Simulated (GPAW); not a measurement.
ZrCl (P-3m1), Cl K edge of atom 3, with 3 Zr at 2.64 Å (pyramidal, site symmetry 3m). Method: GPAW, LDA, excited-electron core hole (neutral cell), 16-atom cell with 6.7 Å between holes, 4×4×2 k points, dipole transitions, Gaussian full width 0.9 eV up to 4 eV, rising linearly to 3.5 eV at 25 eV.

```xyz
4
Lattice="3.3472 0.0000 0.0000 -1.6736 2.8988 0.0000 0.0000 0.0000 9.5681" Properties=species:S:1:pos:R:3 pbc="T T T"
Zr    0.0000    1.9325    3.5294
Zr    1.6736    0.9663    6.0387
Cl    0.0000    1.9325    7.8368
Cl    1.6736    0.9663    1.7313
```

Energy from the lowest empty level; a common scale on which the isotropic spectrum has a mean of 1 over the first 20 eV.

| E (eV) | curve 1 | curve 2 |
| --- | --- | --- |
| -2.0 | 0.00 | 0.00 |
| -1.5 | 0.00 | 0.00 |
| -1.0 | 0.00 | 0.00 |
| -0.5 | 0.04 | 0.01 |
| 0.0 | 0.33 | 0.10 |
| 0.5 | 0.94 | 0.34 |
| 1.0 | 1.08 | 0.72 |
| 1.5 | 0.75 | 1.40 |
| 2.0 | 0.90 | 2.02 |
| 2.5 | 1.27 | 1.71 |
| 3.0 | 1.24 | 1.13 |
| 3.5 | 0.85 | 0.73 |
| 4.0 | 0.48 | 0.44 |
| 4.5 | 0.55 | 0.69 |
| 5.0 | 0.88 | 1.56 |
| 5.5 | 1.03 | 2.37 |
| 6.0 | 0.95 | 2.08 |
| 6.5 | 0.91 | 1.22 |
| 7.0 | 1.11 | 0.92 |
| 7.5 | 1.47 | 1.02 |
| 8.0 | 1.71 | 0.96 |
| 8.5 | 1.77 | 0.70 |
| 9.0 | 1.71 | 0.52 |
| 9.5 | 1.47 | 0.47 |
| 10.0 | 1.14 | 0.45 |
| 10.5 | 0.91 | 0.47 |
| 11.0 | 0.79 | 0.55 |
| 11.5 | 0.68 | 0.68 |
| 12.0 | 0.60 | 0.81 |
| 12.5 | 0.58 | 0.91 |
| 13.0 | 0.60 | 0.95 |
| 13.5 | 0.64 | 0.96 |
| 14.0 | 0.69 | 0.96 |
| 14.5 | 0.75 | 0.97 |
| 15.0 | 0.81 | 1.00 |
| 15.5 | 0.87 | 1.04 |
| 16.0 | 0.91 | 1.11 |
| 16.5 | 0.94 | 1.18 |
| 17.0 | 0.98 | 1.24 |
| 17.5 | 1.05 | 1.25 |
| 18.0 | 1.14 | 1.21 |
| 18.5 | 1.22 | 1.13 |
| 19.0 | 1.27 | 1.04 |
| 19.5 | 1.27 | 0.95 |
| 20.0 | 1.23 | 0.90 |
| 20.5 | 1.16 | 0.88 |
| 21.0 | 1.10 | 0.90 |
| 21.5 | 1.04 | 0.95 |
| 22.0 | 1.00 | 1.00 |
| 22.5 | 0.98 | 1.04 |
| 23.0 | 0.98 | 1.07 |
| 23.5 | 0.98 | 1.09 |
| 24.0 | 1.00 | 1.10 |
| 24.5 | 1.01 | 1.11 |
| 25.0 | 1.03 | 1.13 |
| 25.5 | 1.03 | 1.15 |
| 26.0 | 1.02 | 1.18 |
| 26.5 | 1.01 | 1.20 |
| 27.0 | 0.99 | 1.22 |
| 27.5 | 0.98 | 1.24 |
| 28.0 | 0.97 | 1.25 |
| 28.5 | 0.96 | 1.25 |
| 29.0 | 0.94 | 1.23 |
| 29.5 | 0.93 | 1.21 |
| 30.0 | 0.92 | 1.17 |
| 30.5 | 0.92 | 1.12 |
| 31.0 | 0.91 | 1.07 |
| 31.5 | 0.90 | 1.03 |
| 32.0 | 0.90 | 0.99 |

The curves are for the electric vector along different Cartesian axes of the cell as given, averaged over the symmetry-equivalent atoms. Which is which?

Curve 1: along x (⊥ c) (the other in-plane axis gives the same curve within 3 %), main maxima 0.8 eV (1.13), 2.7 eV (1.31), 8.5 eV (1.77) and 19.3 eV (1.28). Curve 2: along z (c), main maxima 2.1 eV (2.04), 5.6 eV (2.42) and 17.4 eV (1.25). A K edge sees empty p states; the first features are Cl p mixed into the empty d states of the Zr neighbours, and the broad ones above probably into the cations' higher empty bands. Each direction probes the empty orbitals that point along it. The unit cell's mesh shows no gap over 0.35 eV. That is right for a metallic compound; for a small-gap or correlated insulator it would be the fault of the functional or of the assumed magnetic order, and the hole would be screened too well. The mesh is coarse (0.33 Å⁻¹ between points), so small maxima may be mesh ripples.

Wall times of the underlying runs (GPAW, LDA, ZrCl, cutoff 430 eV), all on 4 MPI ranks of Intel Xeon 6975P-C (Granite Rapids), shared host:

| run | atoms | k-mesh | spectrum's k-mesh | empty bands | core hole | wall time |
| --- | --- | --- | --- | --- | --- | --- |
| SCF | 4 | 9×9×3 | – | – | – | 38 s |
| core-level spectrum | 16 | 3×3×2 | 4×4×2 | 263 | XCH | 7.4 min |

[Banner, clock and machine lines of the logs are left out without a mark of their own.]

[Logs are printed without paths, hosts, clocks, repeated set-up lines and the standing remarks that a program may print on its own settings, such as how far it seeks lower states.]

[Hosts, paths, dates, database ids (printed as entryN), source tags and the programs' standing remarks are cut or masked in the printed files.]

[Lists of maxima count a maximum above −3 eV only where it reaches 4 % of the highest in the window and stands out from its surroundings by 2 % of it (1.5 % where it reaches 55 %); shoulders and weaker maxima are passed over, and of the rest the first, up to two pre-edge ones and the few strongest are named.]
